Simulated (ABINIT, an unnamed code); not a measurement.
# Bi2O3 (R-3c): G0W0 with ABINIT, start to end, part 2 of 3

How does a plane-wave GW calculation on Bi2O3 (R-3c) run from the first input to the gap?

ABINIT 10.8.3; PBEsol and many-body steps on it, plane waves. Known limits of the many-body steps: not at the basis limit; no spin-orbit coupling; coarse k mesh.

So far. Step 2 (Ground state): The gap is indirect, with the least direct gap 0.52 eV higher.

## 3. Bands along the symmetry lines

Level of this step: DFT, PBEsol, plane waves, norm-conserving pseudopotentials (ABINIT).

The cheap functional maps the bands first; the places of the edges decide which points the dearer methods must see.

The input, run.abi:

```
acell 3*1.0 Angstrom
rprim 
  3.168184929186 1.829152421708 4.617593938700
  -3.168184929186 1.829152421708 4.617593938700
  0.000000000000 -3.658304843416 4.617593938700
ntypat 2
znucl 83 8
natom 10
typat 1 1 1 1 2 2 2 2 2 2
xred 
  0.865141990000 0.865141990000 0.865141990000
  0.634858010000 0.634858010000 0.634858010000
  0.365141990000 0.365141990000 0.365141990000
  0.134858010000 0.134858010000 0.134858010000
  0.502239760000 0.997760240000 0.250000000000
  0.250000000000 0.502239760000 0.997760240000
  0.997760240000 0.250000000000 0.502239760000
  0.002239760000 0.750000000000 0.497760240000
  0.750000000000 0.497760240000 0.002239760000
  0.497760240000 0.002239760000 0.750000000000
pp_dirpath "pseudos"
pseudos "Bi.upf, O.upf"
ecut 42
iscf -2
irdden 1
kptopt 0
nkpt 31
kpt 
  0.00000000 0.00000000 0.00000000
  0.12500000 0.12500000 0.12500000
  0.25000000 0.25000000 0.25000000
  0.37500000 0.37500000 0.37500000
  0.50000000 0.50000000 0.50000000
  0.55718060 0.44281940 0.50000000
  0.61436121 0.38563879 0.50000000
  0.67154181 0.32845819 0.50000000
  0.72872241 0.27127759 0.50000000
  0.50000000 -0.27127759 0.27127759
  0.50000000 -0.20345819 0.20345819
  0.50000000 -0.13563880 0.13563880
  0.50000000 -0.06781940 0.06781940
  0.50000000 0.00000000 0.00000000
  0.37500000 0.00000000 0.00000000
  0.25000000 0.00000000 0.00000000
  0.12500000 0.00000000 0.00000000
  0.00000000 0.00000000 0.00000000
  0.09640970 -0.09640970 0.00000000
  0.19281940 -0.19281940 0.00000000
  0.28922910 -0.28922910 0.00000000
  0.38563880 -0.38563880 -0.00000000
  0.61436120 0.00000000 0.38563880
  0.58577090 0.00000000 0.41422910
  0.55718060 0.00000000 0.44281940
  0.52859030 0.00000000 0.47140970
  0.50000000 0.00000000 0.50000000
  0.37500000 0.00000000 0.37500000
  0.25000000 0.00000000 0.25000000
  0.12500000 0.00000000 0.12500000
  0.00000000 0.00000000 0.00000000
istwfk *1
nband 71
nbdbuf 2
tolwfr 1e-08
nstep 40
prtwf 0
prtvol 0
indata_prefix "in"
outdata_prefix "out"
tmpdata_prefix "tmp"
```

On the command line:

```
$ OMP_NUM_THREADS=1 mpirun -n 8 abinit run.abi > log
```

Numbers of over 12 decimals in the logs are rounded to 6 here.

What it wrote:

```text
.Version 10.8.3 of ABINIT. v10.8.2 released Aug 2026.

 Symmetries : space group R-3 c (#167); Bravais hR (rhombohedral)
[... echo of the input left out ...]
== DATASET  1 ==================================================================
-   mpi_nproc: 8, omp_nthreads: 1 (-1 if OMP is not activated)

--- !DatasetInfo
iteration_state: {dtset: 1, }
dimensions: {natom: 10, nkpt: 31, mband: 71, nsppol: 1, nspinor: 1, nspden: 1, mpw: 14137, }
cutoff_energies: {ecut:  42.0, pawecutdg:  -1.0, }
electrons: {nelect:   1.28000000E+02, charge:   0.00000000E+00, occopt:   1.00000000E+00, tsmear:   1.00000000E-02, }

 Real(R)+Recip(G) space primitive vectors, cartesian coordinates (Bohr,Bohr^-1):
 R(1)=  5.9870018  3.4565971  8.7259879  G(1)=  0.0835143  0.0482170  0.0382001
 R(2)= -5.9870018  3.4565971  8.7259879  G(2)= -0.0835143  0.0482170  0.0382001
 R(3)=  0.0000000 -6.9131942  8.7259879  G(3)=  0.0000000 -0.0964340  0.0382001
 Unit cell volume ucvol=  1.0834878E+03 bohr^3
 Angles (23,13,12)=  6.50665533E+01  6.50665533E+01  6.50665533E+01 degrees

 getcut: wavevector=  0.0000  0.0000  0.0000  ngfft=  72  72  72
         ecut(hartree)=     42.000   => boxcut(ratio)=   2.21695

 getcut : COMMENT -
  Note that boxcut > 2.2 ; recall that boxcut=Gcut(box)/Gcut(sphere) = 2
  is sufficient for exact treatment of convolution.
  Such a large boxcut is a waste : you could raise ecut
  e.g. ecut=   51.605966 Hartrees makes boxcut=2

--- Pseudopotential description ------------------------------------------------
- Bi Generated using ONCVPSP code by D. R. Hamann
- 83.00000  23.00000  180301                  znucl, zion, pspdat
12 -116133 2 -1 1472                          pspcod,pspxc,lmax,lloc,mmax
     nproj     2     2     2
  pspatm : epsatm=   28.42398882
         --- l  ekb(1:nproj) -->
             0   17.099263    2.333947
             1    7.134189    1.181075
             2    3.367336    0.414803
 pspatm: atomic psp has been read  and splines computed

- O Generated using ONCVPSP code by D. R. Hamann
-  8.00000   6.00000  180301                  znucl, zion, pspdat
12 -116133 2 -1 936                           pspcod,pspxc,lmax,lloc,mmax
     nproj     2     2     1
  pspatm : epsatm=    6.20179097
         --- l  ekb(1:nproj) -->
[...]
2   -1.335834
 pspatm: atomic psp has been read  and splines computed

--------------------------------------------------------------------------------

================================================================================
 prteigrs : about to open file out_EIG
 Non-SCF case, kpt    1 (  0.00000  0.00000  0.00000), residuals and eigenvalues=
  7.59E-09  6.63E-09  6.38E-09  7.72E-09  2.84E-09  5.91E-09  2.60E-09  4.77E-09
  3.86E-09  7.79E-09  3.75E-09  6.97E-09  4.02E-09  3.87E-09  2.78E-09  2.52E-09
  2.91E-09  5.81E-09  2.72E-09  4.48E-09  9.79E-09  7.40E-09  3.98E-09  4.29E-09
[...]
iteration_state: {dtset: 1, }
comment   : Summary of ground state results
lattice_vectors:
- [  5.9870018,   3.4565971,   8.7259879, ]
- [ -5.9870018,   3.4565971,   8.7259879, ]
- [  0.0000000,  -6.9131942,   8.7259879, ]
lattice_lengths: [  11.13262,   11.13262,   11.13262, ]
lattice_angles: [ 65.067,  65.067,  65.067, ] # degrees, (23, 13, 12)
lattice_volume:   1.0834878E+03
convergence: {deltae:  0.000E+00, res2:  0.000E+00, residm:  9.999E-09, diffor:  0.000E+00, }
etotal    :  -1.02715256E+03
entropy   :   0.00000000E+00
fermie    :   2.92297424E-01
cartesian_stress_tensor: null
pressure_GPa: null
xred      :
- [  8.6514E-01,   8.6514E-01,   8.6514E-01, Bi]
- [  6.3486E-01,   6.3486E-01,   6.3486E-01, Bi]
- [  3.6514E-01,   3.6514E-01,   3.6514E-01, Bi]
- [  1.3486E-01,   1.3486E-01,   1.3486E-01, Bi]
- [  5.0224E-01,   9.9776E-01,   2.5000E-01,  O]
- [  2.5000E-01,   5.0224E-01,   9.9776E-01,  O]
- [  9.9776E-01,   2.5000E-01,   5.0224E-01,  O]
- [  2.2398E-03,   7.5000E-01,   4.9776E-01,  O]
- [  7.5000E-01,   4.9776E-01,   2.2398E-03,  O]
- [  4.9776E-01,   2.2398E-03,   7.5000E-01,  O]
cartesian_forces: null
force_length_stats: {min: null, max: null, mean: null, }

 Integrated electronic density in atomic spheres:
 ------------------------------------------------
 Atom  Sphere_radius  Integrated_density
[...]
================================================================================

 ----iterations are completed or convergence reached----

 Mean square residual over all n,k,spin=   52.565E-10; max=  99.994E-10
 reduced coordinates (array xred) for   10 atoms
[...]
0.750000000000      0.497760240000      0.002239760000
       0.497760240000      0.002239760000      0.750000000000

 cartesian coordinates (angstrom) at end:
    1     -0.000000     0.000000    11.984623
    2     -0.000000     0.000000     8.794549
    3      0.000000     0.000000     5.058232
[...]
9      0.799142     2.274150     5.771992
   10      1.569901    -1.829152     5.771992
 length scales=  1.889726125908  1.889726125908  1.889726125908 bohr
              =  1.000000000000  1.000000000000  1.000000000000 angstroms
 prteigrs : about to open file out_EIG
 Eigenvalues (hartree) for nkpt=  31  k points:
 kpt#   1, nband= 71, wtk=  1.00000, kpt=  0.0000  0.0000  0.0000 (reduced coord)
[...]
kpt#   2, nband= 71, wtk=  1.00000, kpt=  0.1250  0.1250  0.1250 (reduced coord)
[...]
kpt#   3, nband= 71, wtk=  1.00000, kpt=  0.2500  0.2500  0.2500 (reduced coord)
[...]
kpt#  30, nband= 71, wtk=  1.00000, kpt=  0.1250  0.0000  0.1250 (reduced coord)
[...]
0.41039    0.42238    0.43920    0.44140    0.45104    0.47238    0.48015
 kpt#  31, nband= 71, wtk=  1.00000, kpt=  0.0000  0.0000  0.0000 (reduced coord)
[...]
0.09064    0.11728    0.11728    0.14651    0.20598    0.20598    0.20634    0.20634
   0.21656    0.22023    0.22023    0.23232    0.23232    0.23466    0.27414    0.29230
   0.41602    0.41602    0.44558    0.44558    0.45711    0.48286    0.48477

== END DATASET(S) ==============================================================
================================================================================

 -outvars: echo values of variables after computation  --------
            nband          71
             nkpt          31
          spgroup         167
 [... the other variables as echoed above ...]

 Calculation completed.
```

Numbers from this step:

| Item | Value |
| --- | --- |
| gap | 2.192 eV |
| k of the valence top | 0, 0, 0 |
| k of the conduction bottom | 0.3856, -0.3856, 0 |
| least direct gap | 2.762 eV |

The gap is 2.192 eV, −0.045 eV from the run before at this level.

Electronic bands along the path, in eV, zero at the top of the highest filled band:

```tsv
point	band 61	band 62	band 63	band 64	band 65	band 66	band 67	band 68
Γ	-1.63	-1.57	-0.49	0.00	3.37	3.37	4.17	4.17
halfway	-1.71	-1.29	-0.42	-0.09	3.30	3.49	3.49	3.67
T	-1.44	-1.44	-0.29	-0.29	2.47	2.47	3.86	3.86
halfway	-1.04	-1.04	-0.48	-0.48	2.46	2.46	3.47	3.47
H2	-0.88	-0.88	-0.72	-0.72	2.27	2.27	3.43	3.43
jump to H0	-0.88	-0.88	-0.72	-0.72	2.27	2.27	3.43	3.43
halfway	-0.98	-0.98	-0.87	-0.87	2.35	2.35	3.62	3.62
L	-1.15	-1.15	-0.70	-0.70	2.77	2.77	3.42	3.42
halfway	-1.60	-0.97	-0.71	-0.34	3.08	3.17	3.87	4.15
Γ	-1.63	-1.57	-0.49	0.00	3.37	3.37	4.17	4.17
halfway	-1.39	-0.98	-0.68	-0.52	2.63	3.27	3.83	3.90
S0	-1.37	-0.97	-0.72	-0.69	2.19	2.44	2.89	4.19
jump to S2	-1.37	-0.97	-0.72	-0.69	2.19	2.44	2.89	4.19
halfway	-1.56	-1.12	-0.53	-0.50	2.31	2.57	2.64	3.98
F	-1.55	-1.22	-0.47	-0.40	2.38	2.55	2.66	3.82
halfway	-1.32	-0.92	-0.64	-0.33	2.81	3.28	3.56	4.16
Γ	-1.63	-1.57	-0.49	0.00	3.37	3.37	4.17	4.17
```

## 4. Empty states on the mesh, 2×2×2 mesh, 470 bands

The sums over transitions need many empty states on a uniform mesh; this step solves for them.

The input, run.abi:

```
acell 3*1.0 Angstrom
rprim 
  3.168184929186 1.829152421708 4.617593938700
  -3.168184929186 1.829152421708 4.617593938700
  0.000000000000 -3.658304843416 4.617593938700
ntypat 2
znucl 83 8
natom 10
typat 1 1 1 1 2 2 2 2 2 2
xred 
  0.865141990000 0.865141990000 0.865141990000
  0.634858010000 0.634858010000 0.634858010000
  0.365141990000 0.365141990000 0.365141990000
  0.134858010000 0.134858010000 0.134858010000
  0.502239760000 0.997760240000 0.250000000000
  0.250000000000 0.502239760000 0.997760240000
  0.997760240000 0.250000000000 0.502239760000
  0.002239760000 0.750000000000 0.497760240000
  0.750000000000 0.497760240000 0.002239760000
  0.497760240000 0.002239760000 0.750000000000
pp_dirpath "pseudos"
pseudos "Bi.upf, O.upf"
ecut 42
ngkpt 2 2 2
nshiftk 1
shiftk 0 0 0
kptopt 1
chksymbreak 0
iscf -2
irdden 1
istwfk *1
nband 470
nbdbuf 42
tolwfr 1e-09
nstep 60
prtvol 0
indata_prefix "in"
outdata_prefix "out"
tmpdata_prefix "tmp"
```

What it wrote:

```text
.Version 10.8.3 of ABINIT. v10.8.2 released Aug 2026.

 Symmetries : space group R-3 c (#167); Bravais hR (rhombohedral)
[... echo of the input left out ...]
== DATASET  1 ==================================================================
-   mpi_nproc: 8, omp_nthreads: 1 (-1 if OMP is not activated)
-    --> not optimal distribution: autoparal keyword recommended in input file <--

--- !DatasetInfo
iteration_state: {dtset: 1, }
dimensions: {natom: 10, nkpt: 4, mband: 470, nsppol: 1, nspinor: 1, nspden: 1, mpw: 14120, }
cutoff_energies: {ecut:  42.0, pawecutdg:  -1.0, }
electrons: {nelect:   1.28000000E+02, charge:   0.00000000E+00, occopt:   1.00000000E+00, tsmear:   1.00000000E-02, }

 Real(R)+Recip(G) space primitive vectors, cartesian coordinates (Bohr,Bohr^-1):
 R(1)=  5.9870018  3.4565971  8.7259879  G(1)=  0.0835143  0.0482170  0.0382001
 R(2)= -5.9870018  3.4565971  8.7259879  G(2)= -0.0835143  0.0482170  0.0382001
 R(3)=  0.0000000 -6.9131942  8.7259879  G(3)=  0.0000000 -0.0964340  0.0382001
 Unit cell volume ucvol=  1.0834878E+03 bohr^3
 Angles (23,13,12)=  6.50665533E+01  6.50665533E+01  6.50665533E+01 degrees

 getcut: wavevector=  0.0000  0.0000  0.0000  ngfft=  72  72  72
         ecut(hartree)=     42.000   => boxcut(ratio)=   2.21695

 getcut : COMMENT -
  Note that boxcut > 2.2 ; recall that boxcut=Gcut(box)/Gcut(sphere) = 2
  is sufficient for exact treatment of convolution.
  Such a large boxcut is a waste : you could raise ecut
  e.g. ecut=   51.605966 Hartrees makes boxcut=2

--- Pseudopotential description ------------------------------------------------
- Bi Generated using ONCVPSP code by D. R. Hamann
- 83.00000  23.00000  180301                  znucl, zion, pspdat
12 -116133 2 -1 1472                          pspcod,pspxc,lmax,lloc,mmax
     nproj     2     2     2
  pspatm : epsatm=   28.42398882
         --- l  ekb(1:nproj) -->
             0   17.099263    2.333947
             1    7.134189    1.181075
             2    3.367336    0.414803
 pspatm: atomic psp has been read  and splines computed

- O Generated using ONCVPSP code by D. R. Hamann
-  8.00000   6.00000  180301                  znucl, zion, pspdat
12 -116133 2 -1 936                           pspcod,pspxc,lmax,lloc,mmax
     nproj     2     2     1
  pspatm : epsatm=    6.20179097
         --- l  ekb(1:nproj) -->
[...]
2   -1.335834
 pspatm: atomic psp has been read  and splines computed

--------------------------------------------------------------------------------

================================================================================
 prteigrs : about to open file out_EIG
 Non-SCF case, kpt    1 (  0.00000  0.00000  0.00000), residuals and eigenvalues=
  2.04E-10  1.96E-10  2.05E-10  1.97E-10  9.80E-10  9.90E-10  1.71E-10  9.36E-10
  1.64E-10  1.62E-10  1.68E-10  9.37E-10  1.95E-10  1.62E-10  1.69E-10  1.53E-10
[...]
1.15E-04  1.12E-04  6.61E-05  1.34E-04  5.00E-04  3.89E-04
 -5.3263E+00 -5.3263E+00 -5.3263E+00 -5.3263E+00 -3.0495E+00 -3.0495E+00
 -3.0495E+00 -3.0495E+00 -3.0495E+00 -3.0495E+00 -3.0495E+00 -3.0495E+00
[...]
3.8285E+00  3.8290E+00  3.8379E+00  3.8438E+00  3.8516E+00  3.8518E+00
  3.8521E+00  3.9009E+00
 prteigrs : prtvol=0 or 1, do not print more k-points.

--- !ResultsGS
iteration_state: {dtset: 1, }
comment   : Summary of ground state results
lattice_vectors:
- [  5.9870018,   3.4565971,   8.7259879, ]
- [ -5.9870018,   3.4565971,   8.7259879, ]
- [  0.0000000,  -6.9131942,   8.7259879, ]
lattice_lengths: [  11.13262,   11.13262,   11.13262, ]
lattice_angles: [ 65.067,  65.067,  65.067, ] # degrees, (23, 13, 12)
lattice_volume:   1.0834878E+03
convergence: {deltae:  0.000E+00, res2:  0.000E+00, residm:  9.937E-10, diffor:  0.000E+00, }
etotal    :  -1.02715256E+03
entropy   :   0.00000000E+00
fermie    :   2.92297424E-01
cartesian_stress_tensor: null
pressure_GPa: null
xred      :
- [  8.6514E-01,   8.6514E-01,   8.6514E-01, Bi]
- [  6.3486E-01,   6.3486E-01,   6.3486E-01, Bi]
- [  3.6514E-01,   3.6514E-01,   3.6514E-01, Bi]
- [  1.3486E-01,   1.3486E-01,   1.3486E-01, Bi]
- [  5.0224E-01,   9.9776E-01,   2.5000E-01,  O]
- [  2.5000E-01,   5.0224E-01,   9.9776E-01,  O]
- [  9.9776E-01,   2.5000E-01,   5.0224E-01,  O]
- [  2.2398E-03,   7.5000E-01,   4.9776E-01,  O]
- [  7.5000E-01,   4.9776E-01,   2.2398E-03,  O]
- [  4.9776E-01,   2.2398E-03,   7.5000E-01,  O]
cartesian_forces: null
force_length_stats: {min: null, max: null, mean: null, }

 Integrated electronic density in atomic spheres:
 ------------------------------------------------
 Atom  Sphere_radius  Integrated_density
[...]
================================================================================

 ----iterations are completed or convergence reached----

 Mean square residual over all n,k,spin=   44.317E-11; max=  99.371E-11
 reduced coordinates (array xred) for   10 atoms
[...]
0.750000000000      0.497760240000      0.002239760000
       0.497760240000      0.002239760000      0.750000000000

 cartesian coordinates (angstrom) at end:
    1     -0.000000     0.000000    11.984623
    2     -0.000000     0.000000     8.794549
    3      0.000000     0.000000     5.058232
[...]
9      0.799142     2.274150     5.771992
   10      1.569901    -1.829152     5.771992
 length scales=  1.889726125908  1.889726125908  1.889726125908 bohr
              =  1.000000000000  1.000000000000  1.000000000000 angstroms
 prteigrs : about to open file out_EIG
 Eigenvalues (hartree) for nkpt=   4  k points:
 kpt#   1, nband=470, wtk=  0.12500, kpt=  0.0000  0.0000  0.0000 (reduced coord)
[...]
3.77111    3.77111    3.77221    3.77226    3.78889    3.78891    3.79901    3.80275
   3.80495    3.80506    3.81516    3.81542    3.82214    3.82840    3.82854    3.82904
   3.83788    3.84384    3.85158    3.85175    3.85214    3.90094
 prteigrs : prtvol=0 or 1, do not print more k-points.

== END DATASET(S) ==============================================================
================================================================================

 -outvars: echo values of variables after computation  --------
            nband         470
             nkpt           4
          spgroup         167
 [... the other variables as echoed above ...]

 Calculation completed.
```

This step gave:

| Quantity | Value |
| --- | --- |
| gap | 2.379 eV |
| k of the valence top | 0, 0, 0 |
| k of the conduction bottom | 0.5, 0.5, 0 |
| least direct gap | 2.762 eV |
| k points computed | 4 |
| lowest point of the top converged band, above the valence top | 89.6768 eV |

On this mesh the gap is 2.379 eV. The earlier step found 2.237 eV, so this mesh misses an edge.

## 5. Screening, 2×2×2 mesh, 428 bands, screening to 217.7 eV

The RPA dielectric matrix is built and inverted for each q.

This step: RPA screening on PBEsol, plane waves, norm-conserving pseudopotentials.

run.abi: that of step 4 with these lines changed.

```diff
@@ -28,10 +28,11 @@
 chksymbreak 0
-iscf -2
-irdden 1
 istwfk *1
-nband 470
-nbdbuf 42
-tolwfr 1e-09
-nstep 60
-prtvol 0
+occopt 1
+irdwfk 1
+optdriver 3
+nband 428
+ecuteps 8
+inclvkb 2
+awtr 1
+symchi 1
 indata_prefix "in"
```

What it wrote:

```text
.Version 10.8.3 of ABINIT. v10.8.2 released Aug 2026.

 Symmetries : space group R-3 c (#167); Bravais hR (rhombohedral)
[... echo of the input left out ...]
== DATASET  1 ==================================================================
-   mpi_nproc: 8, omp_nthreads: 1 (-1 if OMP is not activated)

--- !DatasetInfo
iteration_state: {dtset: 1, }
dimensions: {natom: 10, nkpt: 4, mband: 428, nsppol: 1, nspinor: 1, nspden: 1, mpw: 14120, }
cutoff_energies: {ecut:  42.0, pawecutdg:  -1.0, }
electrons: {nelect:   1.28000000E+02, charge:   0.00000000E+00, occopt:   1.00000000E+00, tsmear:   1.00000000E-02, }

 SCREENING: Calculation of the susceptibility and dielectric matrices

 Based on a program developped by R.W. Godby, V. Olevano, G. Onida, and L. Reining.
 Incorporated in ABINIT by V. Olevano, G.-M. Rignanese, and M. Torrent.
.Using double precision arithmetic ; gwpc =  8

[... cell and pseudopotentials left out ...]
--------------------------------------------------------------------------------

 ==== K-mesh for the wavefunctions ====
 Number of points in the irreducible wedge :     4
[... list of points left out ...]
 Together with 12 symmetry operations and time-reversal symmetry
 yields     8 points in the full Brillouin Zone.

 ==== Q-mesh for the screening function ====
 Number of points in the irreducible wedge :     4
[... list of points left out ...]
 Together with 12 symmetry operations and time-reversal symmetry
 yields     8 points in the full Brillouin Zone.

 setmesh: FFT mesh size selected  =    48x   48x   48
          total number of points  =       110592

 vcoul_init : cutoff-mode = AUXILIARY_FUNCTION
 q-points for optical limit:   1
     1)      0.000010    0.000020    0.000030

- screening: taking advantage of time-reversal symmetry
- Maximum band index for partially occupied states nbvw = 64
- Remaining bands to be divided among processors   nbcw = 364
- Number of bands treated by each node ~45

 Number of electrons calculated from density =  128.0000; Expected =  128.0000
 average of density, n =  0.118137
 r_s =    1.2643
 omega_plasma =   33.1550 [eV]

 calculating chi0 at frequencies [eV] :
  1    0.000000E+00    0.000000E+00
  2    0.000000E+00    3.315497E+01

--------------------------------------------------------------------------------
  q-point number  1        q = ( 0.000000, 0.000000, 0.000000) [r.l.u.]
--------------------------------------------------------------------------------
[... chi0 elements left out ...]
 For q-point:  0.000010 0.000020 0.000030
  dielectric constant =   6.8936
  dielectric constant without local fields =   7.8872

  Average fulfillment of the sum rule on Im[epsilon] for q-point    1 :     75.17  [%]
[... wings left out ...]
  q-point number  2        q = ( 0.500000, 0.000000, 0.000000) [r.l.u.]
--------------------------------------------------------------------------------
[... chi0 elements left out ...]
  Average fulfillment of the sum rule on Im[epsilon] for q-point    2 :     79.51  [%]

 [... 2 further q-points ...]
```

This step gave:

- ε∞ with local fields, on this mesh, along the program's q direction: 6.894
- the same without local fields: 7.887
- plasma frequency: 33.16 eV
- plane waves in the screening matrix: 1127

Local fields lower ε∞ by 13 %. On a Γ-centred mesh this coarse the value itself is usually too large, while a short band sum pulls it down.

(Part 2 of 3 ends here.)

[Paths, hosts, dates, memory and timing lines, banners, echoed tables and standing remarks are left out of the program output.]

[Logs are printed without paths, hosts, clocks, repeated set-up lines and the standing remarks that a program may print on its own settings, such as how far it seeks lower states.]

[Runs of the session that timed out or met a known fault of the program may be left out.]

[Hosts, paths, dates, database ids (printed as entryN), source tags and the programs' standing remarks are cut or masked in the printed files.]

[G0W0 gaps are taken among the corrected bands and points alone; a level outside them can change the order at an edge.]

[Where the unnamed code stands beside ABINIT at settings called matched, ABINIT's density can come from a denser mesh and the files from another edition; pairs whose starting gaps differed by over 0.03 eV were left out, so agreement reads better than it is.]
